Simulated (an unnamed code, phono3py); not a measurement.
## Phonon transport in BaO (Fm-3m)

Aim: the lattice thermal conductivity of BaO against temperature, and which phonons carry it.

Measurements to reproduce:
- thermal conductivity 2.3 W/m/K near room temperature (given in “Combining the AFLOW GIBBS and Elastic Libraries to efficiently and robustly screen thermo-mechanical properties of solids”, 2017, arXiv:1611.05714)
- thermal conductivity 2.3 W/m/K near room temperature (given in “Predicting the lattice thermal conductivity of solids by solving the Boltzmann transport equation: AFLOW - AAPL an automated, accurate and efficient framework”, 2017, arXiv:1611.05481)

Method: DFT LDA, scalar-relativistic, plane waves, PAW; PAW set soft_1, in the unnamed code.

The database entry behind the starting cell differs from later determinations by our own check (about 0.7 % short), so it need not match the best structure at ambient conditions.

## (1) The structure

Symmetry: Fm-3m, No. 225, cubic system. The conventional cell has a = 5.500 Å, b = 5.500 Å, c = 5.500 Å, α = 90.00°, β = 90.00°, γ = 90.00°. Ba has 6 O at 2.75 Å nearest. Nearest to O lie 6 Ba at 2.75 Å. Farther neighbours and most contacts between anions are not listed.

## (2) Probe on a coarse mesh

Before spending time, one coarse run tells the gap and the pressure of the starting cell.

File input.yaml:

```yaml
crystal:
  lattice:
    - [0.0, 2.75, 2.75]
    - [2.75, 0.0, 2.75]
    - [2.75, 2.75, 0.0]
  atoms:
    - { symbol: Ba, position: [0.0, 0.0, 0.0] }
    - { symbol: O, position: [0.5, 0.5, 0.5] }
kpoints:
  mp_grid: { grid: [6, 6, 6] }
hamiltonian:
  xc: lda
  pseudopotentials: { kind: paw, paw: { folder: soft_1 }, xc_functional: pbe }
scf:
  occupations: { method: gaussian, width: 0.1 }
  lower_state_search: "off"
output:
  forces: true
  stress: true
  eigenvalues: true
```

On the command line:

```bash
dft run input.yaml --threads 8 --pin off --max-ram 19456MiB --backend cpu --events-out ev --progress --plain --runs-dir out
```

Numbers of over 12 decimals in the logs are rounded to 6 here.

Output:

```text
Engine: dft, aarch64-unknown-linux-gnu
Pseudopotentials: kind: paw
Pseudopotential: Ba, paw, valence charge 10, recommended cutoff 420 eV (normal), soft_1/Ba.paw
Pseudopotential: O, paw, valence charge 6, recommended cutoff 420 eV (normal), soft_1/O.paw
Functional definition: SPW92
  exchange = slater_x
  correlation = pw_c
Crystal: 2 atoms, lattice volume = 41.594 Å³
Basis set: ecut = 420 eV, 869 PW (Γ)
Bands: 12, of which v1, the nominal top of the filled ones, is band 8 counted from 1 (7 counted from 0)
Symmetry: 48 space group operations
Space group: Fm-3m (ITA 225), of the structure as read, at distance tolerance 3.5e-5 Å
k-points: 16 of 216
Non-local potential: Ba, projectors of the file, l = 0: 3, l = 1: 2, l = 2: 2, l = 3: 2
Non-local potential: O, projectors of the file, l = 0: 2, l = 1: 2, l = 2: 1
PAW form: soft (Blöchl's): semilocal exchange-correlation on the pseudo side does not see the compensation charge
PAW frozen core: Ba, regenerated for the run's functional, and the local potential with it (the file was generated under x = pbe(κ = 0.804, μ = 0.219515), c = pbe(β = 0.066725))
PAW frozen core: O, regenerated for the run's functional, and the local potential with it (the file was generated under x = pbe(κ = 0.804, μ = 0.219515), c = pbe(β = 0.066725))
PAW one-centre angular grid: Ba, 194 points (default); XC on 64 Gauss nodes
PAW one-centre angular grid: O, 110 points (default); XC on 64 Gauss nodes
Initial density: superposition of atomic densities (chi_scale 0.1, normalization cell, long waves kept (reshape's long-wave potential 0.00 eV rms))
Initial wavefunctions: pseudopotential atomic-orbital guess
Functional: x = slater, c = lda
SCF iter   1: F=—  HF=-6338.493335 eV  |F-HF|=—  |Δ(HF+E_count)|=         —  Δρ=1.07e-1  dr2=4.26e0  ethr=3.10e-3  ⟨swp⟩=7.9  Hψ=1491  notcnv=0
preconditioner: auto → none  [insulator: Δε(μ)=0.601 eV  Ē_g=12.789 eV  σ=0.100 eV  W_gap=1.00  n_scr=14 (ndim 8)  ℏωp=21.5 eV  f_vac=0.000  D(μ)=0.00/eV (n_scr^D=0)  ε∞_Penn≈3.8]
SCF iter   2: F=—  HF=-6337.698685 eV  |F-HF|=—  |Δ(HF+E_count)|=   7.95e-1  Δρ=1.48e-2  dr2=7.32e-2  ethr=3.10e-3  ⟨swp⟩=3.0  Hψ=530  notcnv=0
SCF iter   3: F=—  HF=-6337.709341 eV  |F-HF|=—  |Δ(HF+E_count)|=   1.07e-2  Δρ=5.01e-3  dr2=9.48e-3  ethr=4.57e-4  ⟨swp⟩=2.2  Hψ=285  notcnv=0
SCF iter   4: F=—  HF=-6337.713512 eV  |F-HF|=—  |Δ(HF+E_count)|=   4.17e-3  Δρ=5.15e-4  dr2=1.55e-4  ethr=5.93e-5  ⟨swp⟩=1.0  Hψ=192  notcnv=0
SCF iter   5: F=—  HF=-6337.713554 eV  |F-HF|=—  |Δ(HF+E_count)|=   4.18e-5  Δρ=1.04e-4  dr2=3.22e-6  ethr=9.70e-7  ⟨swp⟩=2.2  Hψ=239  notcnv=0
SCF iter   6: F=—  HF=-6337.713554 eV  |F-HF|=—  |Δ(HF+E_count)|=   1.24e-7  Δρ=2.03e-5  dr2=1.01e-7  ethr=6.25e-10  ⟨swp⟩=7.2  Hψ=1138  notcnv=0
SCF iter   7: F=-6337.713554 eV  HF=-6337.713554 eV  |F-HF|=1.32e-9  |Δ(HF+E_count)|=   2.48e-8  Δρ=2.42e-6  dr2=1.69e-9  ethr=6.25e-10  ⟨swp⟩=4.0  Hψ=558  notcnv=0
SCF 1 converged in 7 iterations: F = -6337.713554 eV  dr2 = 1.69e-9
  greatest PAW one-centre occupation: 0.956 electrons in one spin orbital (limit 2), on the Ba atom at site 0 (counted from 0), in its partial waves of l = 0
SCF converged after 7 iterations
Free energy (F): -6337.713554 eV
Harris-Foulkes:  -6337.713554 eV  (|F-HF|=1.32e-9)
Internal energy: -6337.713554 eV  (E = F + TS)
E sigma→0 (E₀):  -6337.713554 eV
Fermi energy:    9.410064 eV
--- Per-component energies (eV) ---
  E_band       = -15.346131
  E_kinetic    = 327.620517
  E_local      = -579.299104  (includes V_loc(G=0)·N_el)
  E_nonlocal   = 150.727653
  E_hartree    = 197.182389
  E_xc         = -268.398303
  E_vxc        = -220.953964  (∫ρ·V_xc dr)
  E_paw        = -5178.491926  (= ΣΔE_a)
  E_vpaw       = -87.807743  (= ΣTr[D̂ρ^β])
  E_aug_tail   = 0.000771  (compensation charges beyond the density's cutoff)
  E_ewald      = -987.434990
  E_core_change = 0.379441  (= ΣΔE_core)
  E_smearing   = -0.000000  (= −TS)
  E_closure    = -0.000000  (closes the sum)
  Σ components = -6337.713554   (vs F -6337.713554, Δ=0.00e0)
--- Forces (eV/Å), atoms counted from 1 ---
  atom   1  Ba     0.00000000     0.00000000    -0.00000000
  atom   2  O      0.00000000    -0.00000000    -0.00000000
  max |Σ_I F_I| component: 3.39e-29 eV/Å
--- Stress (GPa, compression-positive) ---
       -2.849523       0.000000       0.000000
        0.000000      -2.849523       0.000000
        0.000000       0.000000      -2.849523
  P = ⅓ Tr σ = -2.8495 GPa (-28.495 kbar)
--- Band table (eV; the first three rows and the last of 16) ---
  k-point 0: bands = [... 4 lower, -1.6588, 7.9668, 7.9668, 7.9668, 11.9417, 13.1659, 13.1659, 13.1659]
  k-point 1: bands = [... 4 lower, -1.6917, 7.4370, 7.6565, 7.6565, 12.7457, 13.1462, 13.6408, 13.6408]
  k-point 2: bands = [... 4 lower, -1.7553, 6.6675, 7.1256, 7.1256, 12.9597, 14.8412, 14.8412, 15.1598]
  k-point 15: bands = [... 4 lower, -1.8689, 7.3034, 8.1944, 8.3620, 11.5966, 14.4461, 15.3037, 17.7671]
```

It took 1.1 s on 8 threads of Arm Neoverse N1, shared host; peak memory 0.29 GiB; 2.2 s of CPU time.

The column dr2 measures how far the density is from self-consistency, as an energy; F and HF (Harris–Foulkes) agree once it is small.

This step gave:

| Property | Result |
| --- | --- |
| pressure | -2.850 GPa |
| gap on the k-mesh | 1.828 eV |
| volume per atom | 20.80 Å³/atom |

The start is under -2.8 GPa at this level and looks like an insulator or semiconductor on this mesh.

## (3) Finding the static equilibrium

The vibrations must be taken about the equilibrium of this functional, not about the starting cell, so the structure is relaxed.

input.yaml, the sections that differ from step 2:

```yaml
kpoints:
  mp_grid: { grid: [8, 8, 8] }
scf:
  occupations: { method: gaussian, width: 0.02 }
  lower_state_search: "off"
output:
  forces: true
  stress: true
  eigenvalues: true
  write_density: true
  write_potential: true
  elf: true
  volumetric_format: npy
relax:
  adjacent_minimum: "off"
  f_tol: 0.005
  max_steps: 80
  cell: { stress_tol: 0.05 }
# crystal, hamiltonian: as in step 2
```

Output:

```text
[...]
Crystal: 2 atoms, lattice volume = 41.594 Å³
Basis set: ecut = 420 eV, 869 PW (Γ)
Bands: 12, of which v1, the nominal top of the filled ones, is band 8 counted from 1 (7 counted from 0)
Symmetry: 48 space group operations
[...]
k-points: 29 of 512
[...]
SCF iter   1: F=—  HF=-6338.494628 eV  |F-HF|=—  |Δ(HF+E_count)|=         —  Δρ=1.07e-1  dr2=4.27e0  ethr=3.10e-3  ⟨swp⟩=8.6  Hψ=2852  notcnv=0
[...]
SCF iter   7: F=-6337.713768 eV  HF=-6337.713768 eV  |F-HF|=1.12e-9  |Δ(HF+E_count)|=   2.26e-8  Δρ=2.46e-6  dr2=1.49e-9  ethr=6.25e-10  ⟨swp⟩=9.1  Hψ=2440  notcnv=0
SCF 1 converged in 7 iterations: F = -6337.713768 eV  dr2 = 1.49e-9
[...]
relax step   1: F+E_penalty+E_count = -6337.71376770 eV  Δ(F+E_penalty+E_count) = +0.000e0 eV  max|allowed force component| = 1.012e-29 eV/Å  Δτ_max = 0.0000 Å  P = -2.848 GPa  Ω = 41.594 Å³  (7 SCF iters, dr2 threshold 1.00e-7 eV, accepted)
Crystal: 2 atoms, lattice volume = 37.279 Å³
Basis set: ecut = 420 eV, 725 PW (Γ)
[...]
iter 1 solved again at ethr=4.79e-5 eV; its pass at ethr=3.10e-3 eV (dr2=7.66e-3 eV) is discarded
[...]
SCF iter   6: F=-6337.671437 eV  HF=-6337.671437 eV  |F-HF|=9.09e-13  |Δ(HF+E_count)|=  1.60e-10  Δρ=1.71e-7  dr2=4.54e-12  ethr=4.40e-12  ⟨swp⟩=4.1  Hψ=1719  notcnv=0
the search or the solves at the SCF's close seem to have found levels that the self-consistency loop had missed (the run counts 1). By its estimate they hold under 1e-12 electrons; where the run keeps them, the occupations were computed again with them
SCF 2 converged in 6 iterations: F = -6337.671437 eV  dr2 = 4.54e-12
[...]
relax step   2: F+E_penalty+E_count = -6337.67143691 eV  Δ(F+E_penalty+E_count) = +4.233e-2 eV  max|allowed force component| = 8.677e-30 eV/Å  Δτ_max = 0.0000 Å  P = +7.672 GPa  Ω = 37.279 Å³  energy of the carried Pulay correction = +9.057e-3 eV  (6 SCF iters, dr2 threshold 2.00e-7 eV, rejected (line search))
Crystal: 2 atoms, lattice volume = 40.330 Å³
Basis set: ecut = 420 eV, 749 PW (Γ)
[...]
SCF iter   7: F=-6337.729267 eV  HF=-6337.729267 eV  |F-HF|=2.73e-12  |Δ(HF+E_count)|=  2.73e-12  Δρ=3.66e-8  dr2=4.40e-13  ethr=1.00e-12  ⟨swp⟩=5.2  Hψ=1264  notcnv=0
SCF 3 converged in 7 iterations: F = -6337.729267 eV  dr2 = 4.40e-13
relax step   3: F+E_penalty+E_count = -6337.72926691 eV  Δ(F+E_penalty+E_count) = -1.550e-2 eV  max|allowed force component| = 5.588e-30 eV/Å  Δτ_max = 0.0000 Å  P = -0.366 GPa  Ω = 40.330 Å³  energy of the carried Pulay correction = +2.553e-3 eV  (7 SCF iters, accepted)
[...]
relax step   4: F+E_penalty+E_count = -6337.72983136 eV  Δ(F+E_penalty+E_count) = -5.644e-4 eV  max|allowed force component| = 5.719e-30 eV/Å  Δτ_max = 0.0000 Å  P = +0.022 GPa  Ω = 40.150 Å³  energy of the carried Pulay correction = +2.924e-3 eV  (6 SCF iters, dr2 threshold 2.00e-7 eV, accepted)
[...]
relax step   5: F+E_penalty+E_count = -6337.72724769 eV  Δ(F+E_penalty+E_count) = +2.584e-3 eV  max|allowed force component| = 7.034e-30 eV/Å  Δτ_max = 0.0000 Å  P = -0.072 GPa  Ω = 40.150 Å³  stress off target by 7.17e-2 GPa  SCF on the basis re-selected at this cell (its energy is not comparable with the rows above)  (6 SCF iters)
[...]
relax step   6: F+E_penalty+E_count = -6337.72732051 eV  Δ(F+E_penalty+E_count) = -7.282e-5 eV  max|allowed force component| = 2.958e-30 eV/Å  Δτ_max = 0.0000 Å  P = -0.002 GPa  Ω = 40.118 Å³  energy of the carried Pulay correction = +6.543e-5 eV  (7 SCF iters, accepted)
[...]
SCF iter   6: F=-6337.727307 eV  HF=-6337.727307 eV  |F-HF|=1.82e-12  |Δ(HF+E_count)|=  3.64e-12  Δρ=7.39e-8  dr2=1.78e-12  ethr=1.00e-12  ⟨swp⟩=3.7  Hψ=1362  notcnv=0
SCF 7 converged in 6 iterations: F = -6337.727307 eV  dr2 = 1.78e-12
relax step   7: F+E_penalty+E_count = -6337.72730747 eV  Δ(F+E_penalty+E_count) = +1.304e-5 eV  max|allowed force component| = 8.086e-30 eV/Å  Δτ_max = 0.0000 Å  P = -0.004 GPa  Ω = 40.118 Å³  stress off target by 3.53e-3 GPa  SCF on the basis re-selected at this cell (its energy is not comparable with the rows above)  (6 SCF iters)
[...]
SCF converged after 6 iterations
Free energy (F): -6337.727307 eV
[...]
Internal energy: -6337.727307 eV  (E = F + TS)
E sigma→0 (E₀):  -6337.727307 eV
Fermi energy:    9.865851 eV
[...]
--- Stress (GPa, compression-positive) ---
       -0.003534      -0.000000       0.000000
       -0.000000      -0.003534      -0.000000
        0.000000      -0.000000      -0.003534
  P = ⅓ Tr σ = -0.0035 GPa (-0.035 kbar)
--- Band table (eV; the first three rows and the last of 29) ---
  k-point 0: bands = [... 4 lower, -1.0786, 8.3796, 8.3796, 8.3796, 12.6194, 13.6561, 13.6561, 13.6561]
  k-point 1: bands = [... 4 lower, -1.0991, 8.0422, 8.1788, 8.1788, 13.2369, 13.4538, 13.9373, 13.9373]
  k-point 2: bands = [... 4 lower, -1.1475, 7.4129, 7.7509, 7.7509, 13.2472, 14.7134, 14.7134, 14.8994]
  k-point 28: bands = [... 4 lower, -1.1359, 7.3860, 8.7523, 8.7523, 13.4028, 13.4028, 16.1711, 18.4421]
--- Relaxed structure (5 steps of the walk, 4 accepted, 2 SCFs on fresh bases) ---
  F+E_penalty+E_count = -6337.72730747 eV   max|allowed force component| = 8.086e-30 eV/Å   (the final SCF, on the basis selected at the relaxed cell)
  cell:  # Å, volume = 40.1183 Å³
    - [0, 2.717091, 2.717091]
    - [2.717091, 0, 2.717091]
    - [2.717091, 2.717091, 0]
  atoms:
    - { symbol: Ba, position: [0, 0, 0] }
    - { symbol: O, position: [0.5, 0.5, 0.5] }
```

The job ended after 3.1 s (8 threads; peak memory 0.33 GiB).

The steps of the relaxation:

| step | energy less that of the first step (eV) | largest force component (eV/Å) | pressure (GPa) | volume (Å³) |
| --- | --- | --- | --- | --- |
| 1 | 0.0000 | 0.0000 | -2.85 | 41.59 |
| 2 | 0.0423 | 0.0000 | 7.67 | 37.28 |
| 3 | -0.0155 | 0.0000 | -0.37 | 40.33 |
| 4 | -0.0161 | 0.0000 | 0.02 | 40.15 |
| 5* | -0.0135 | 0.0000 | -0.07 | 40.15 |
| 6 | -0.0136 | 0.0000 | 0.00 | 40.12 |
| 7* | -0.0135 | 0.0000 | 0.00 | 40.12 |

Relaxation steps marked * repeat the geometry before them on a plane-wave basis chosen anew for their cell, so energy and pressure can jump there. Relaxation step 2 was tried and not accepted.

Forces are held to the 48 operations that the run works with; a distortion that breaks them can't arise in this run.

| conventional cell, symmetrised | before | after | change |
| --- | --- | --- | --- |
| a (Å) | 5.500 | 5.434 | -1.2 % |
| b (Å) | 5.500 | 5.434 | -1.2 % |
| c (Å) | 5.500 | 5.434 | -1.2 % |
| volume (Å³/atom) | 20.80 | 20.06 | -3.5 % |

Final coordinates:

```cif
data_structure
_symmetry_space_group_name_H-M 'P 1'
_symmetry_Int_Tables_number 1
_cell_length_a 3.8425
_cell_length_b 3.8425
_cell_length_c 3.8425
_cell_angle_alpha 60.000
_cell_angle_beta 60.000
_cell_angle_gamma 60.000
_cell_volume 40.12
loop_
_atom_site_label
_atom_site_type_symbol
_atom_site_fract_x
_atom_site_fract_y
_atom_site_fract_z
_atom_site_occupancy
Ba1 Ba 0.00000 0.00000 0.00000 1
O2 O 0.50000 0.50000 0.50000 1
```

This step gave:

```yaml
pressure: -0.003534 GPa
gap_on_the_k_mesh: 1.687 eV
volume_per_atom: 20.06 Å³/atom
```

Valence density in the ac plane of the conventional cell at fractional y = 0.000, with atoms of Ba and O within 0.2 Å of it. It is the smooth field of the valence electrons, not physical close to the nuclei.

Values in e/Å³, 15 rows by 15 columns, each cell a mean:
```
0.7 1.2 1.1 0.4 0.2 0.7 2.7 5.8 4.4 1.3 0.3 0.3 0.7 1.3 0.9
1.3 1.2 0.7 0.2 0.2 0.3 0.9 1.7 1.3 0.5 0.2 0.2 0.4 1.0 1.3
0.8 0.6 0.3 0.1 0.1 0.1 0.3 0.4 0.3 0.2 0.1 0.1 0.2 0.4 0.7
0.3 0.2 0.1 0.1 0.1 0.1 0.2 0.3 0.3 0.2 0.1 0.1 0.1 0.2 0.3
0.4 0.3 0.1 0.1 0.1 0.3 0.6 0.8 0.7 0.4 0.2 0.1 0.1 0.2 0.3
1.6 0.9 0.3 0.2 0.2 0.7 1.2 1.3 1.3 1.0 0.4 0.2 0.2 0.5 1.3
5.6 2.6 0.6 0.2 0.4 1.1 1.2 0.7 0.9 1.3 0.7 0.3 0.3 1.3 4.4
7.4 3.4 0.8 0.3 0.5 1.2 1.1 0.5 0.7 1.3 0.8 0.3 0.4 1.7 5.8
3.4 1.6 0.5 0.2 0.3 0.9 1.3 1.1 1.2 1.2 0.6 0.2 0.3 0.9 2.7
0.8 0.5 0.2 0.1 0.2 0.5 0.9 1.2 1.1 0.7 0.3 0.1 0.1 0.3 0.7
0.3 0.2 0.1 0.1 0.1 0.2 0.3 0.5 0.4 0.2 0.1 0.1 0.1 0.2 0.2
0.4 0.3 0.2 0.1 0.1 0.1 0.2 0.3 0.2 0.2 0.1 0.1 0.1 0.2 0.4
1.1 0.9 0.5 0.2 0.1 0.2 0.5 0.8 0.6 0.3 0.1 0.1 0.3 0.7 1.1
1.1 1.3 0.9 0.3 0.2 0.5 1.6 3.4 2.6 0.9 0.3 0.2 0.6 1.2 1.2
0.6 1.1 1.1 0.4 0.3 0.8 3.4 7.4 5.6 1.6 0.4 0.3 0.8 1.3 0.7
```
Columns run along a (5.4 Å), rows up along c (5.4 Å), edges of the conventional cell, whose origin can differ from the input's. Atoms in or near the plane, at fractional coordinates: Ba at (0.00, 0.00), Ba at (0.50, 0.50), O at (0.50, 0.00), O at (0.00, 0.50).

Electrostatic potential energy in the ac plane of the conventional cell at fractional y = 0.000, with atoms of Ba and O within 0.2 Å of it. With pseudopotentials it is smooth inside the atoms' cores, unlike the true potential.

Values in eV, 15 rows by 15 columns, each cell a mean:
```
-53 -44 -19   3  11  10 -16 -31 -25  -1  12   8  -7 -34 -52
-37 -26  -7   6  12  13   6  -6  -1  12  13   9   1 -17 -34
 -9  -3   4   9  12  13  13  12  12  13  12  11   7   1  -7
  7   8  10  11  11  10   9   8   8   9  11  11  11   9   8
 12  13  13  12   9   4  -3  -9  -6   1   7  11  12  13  12
 -5   6  13  11   6  -7 -26 -37 -33 -16   1   9  13  12  -1
-30 -15  10  11   2 -20 -45 -53 -51 -33  -6   8  12  -1 -25
-38 -20   8  11   1 -23 -49 -54 -53 -37  -9   8  12  -6 -31
-21  -6  12  11   4 -14 -38 -49 -45 -26  -3   9  13   6 -16
  8  12  13  12   8  -1 -14 -23 -20  -7   4  10  13  13  10
 11  11  12  11  10   8   4   1   2   6   9  11  12  12  11
  2   4   8  10  11  12  11  11  11  11  12  11   9   6   3
-22 -13   0   8  12  13  12   8  10  13  13  10   4  -7 -19
-48 -36 -13   4  11  12  -6 -20 -15   6  13   8  -3 -26 -44
-54 -48 -22   2  11   8 -21 -38 -30  -5  12   7  -9 -37 -53
```
Columns run along a (5.4 Å; values clipped at the 3rd and 97th percentile), rows up along c (5.4 Å), edges of the conventional cell, whose origin can differ from the input's. Atoms in or near the plane, at fractional coordinates: Ba at (0.00, 0.00), Ba at (0.50, 0.50), O at (0.50, 0.00), O at (0.00, 0.50).

ELF in the ac plane of the conventional cell at fractional y = 0.000, with atoms of Ba and O within 0.2 Å of it. It is the smooth field of the valence electrons, not physical close to the nuclei.

Ten even steps from '_' (0.03) to '@' (0.83), each cell a mean:
```
..**@@++::##@@##%%@@==::%%%%::
%%@@@@--..**@@@@@@%%--..**@@%%
%%##++..__::==++==--..__--**%%
::::..____..::::::..______..::
====::__..++##%%%%**--__..--==
@@%%**..--@@@@%%%%@@**..--%%@@
##@@##::++@@**..--%%%%::==@@%%
++@@##::++@@==__..%%%%::++@@##
@@@@##::==@@%%==**@@##::==@@@@
%%##==..::##@@@@@@@@++..::**##
::::..____::==++++--..____..::
++==::____..::::::..____..--++
@@@@##::..==######**::..++@@@@
==%%@@==::##@@@@@@%%==::##@@**
__==@@++::%%@@++##@@==::%%%%..
```
Columns run along a (5.4 Å), rows up along c (5.4 Å), edges of the conventional cell, whose origin can differ from the input's. Atoms in or near the plane, at fractional coordinates: Ba at (0.00, 0.00), Ba at (0.50, 0.50), O at (0.50, 0.00), O at (0.00, 0.50).

The relaxation ends with a pressure of 0.00 GPa.

## (4) Relaxing to small residual forces and stress

The relaxation is repeated with tighter thresholds on force and stress, since phonons are sensitive to what is left; a change of mesh or smearing in the input moves the cell too.

File input.yaml:

```yaml
crystal:
  lattice:
    - [0.0, 2.7170914825, 2.7170914825]
    - [2.7170914825, 0.0, 2.7170914825]
    - [2.7170914825, 2.7170914825, 0.0]
  atoms:
    - { symbol: Ba, position: [0.0, 0.0, 0.0] }
    - { symbol: O, position: [0.5, 0.5, 0.5] }
kpoints:
  mp_grid: { grid: [9, 9, 9] }
hamiltonian:
  xc: lda
  pseudopotentials: { kind: paw, paw: { folder: soft_1 }, xc_functional: pbe }
scf:
  occupations: { method: fixed }
  lower_state_search: "off"
output:
  forces: true
  stress: true
  eigenvalues: true
relax:
  adjacent_minimum: "off"
  f_tol: 0.001
  max_steps: 60
  cell: { stress_tol: 0.01 }
```

Output:

```text
[...]
Crystal: 2 atoms, lattice volume = 40.118 Å³
Basis set: ecut = 420 eV, 749 PW (Γ)
Bands: 12, of which v1, the nominal top of the filled ones, is band 8 counted from 1 (7 counted from 0)
Symmetry: 48 space group operations
[...]
k-points: 35 of 729
[...]
k-point 34: bands = [... 4 lower, -1.1576, 7.3994, 8.6238, 8.7001, 12.9473, 14.0054, 16.2554, 18.2186]
--- Relaxed structure (1 steps of the walk, 1 accepted, 1 SCFs on fresh bases) ---
[...]
cell:  # Å, volume = 40.1183 Å³
    - [0.0, 2.7170914825, 2.7170914825]
    - [2.7170914825, 0.0, 2.7170914825]
    - [2.7170914825, 2.7170914825, 0.0]
  atoms:
    - { symbol: Ba, position: [0.0, 0.0, 0.0] }
    - { symbol: O, position: [0.5, 0.5, 0.5] }
[key lines of the parts left out:]
SCF converged after 7 iterations
Free energy (F): -6337.727324 eV
Fermi energy:    8.984609 eV
P = ⅓ Tr σ = -0.0040 GPa (-0.040 kbar)
```

The job ended after 1.1 s (8 threads; peak memory 0.32 GiB).

Little changed from the start: no atom moved by 0.005 Å and no cell edge by 0.1 %.

Numbers from this step:

* pressure: -0.004025 GPa
* gap on the k-mesh: 1.776 eV

The residual pressure is -0.0040 GPa, small enough for phonons.

(Continued in part 2 of 3.)

[Logs are printed without paths, hosts, clocks, repeated set-up lines and the standing remarks that a program may print on its own settings, such as how far it seeks lower states.]

[Hosts, paths, dates, database ids (printed as entryN), source tags and the programs' standing remarks are cut or masked in the printed files.]

[A step with changed settings may run another functional than the one named; its input shows which.]

[Pressures of single members of a volume series are the stress at the run's cutoff; with an incomplete basis they can lie off −dE/dV of the same runs, and they are not shown converged.]
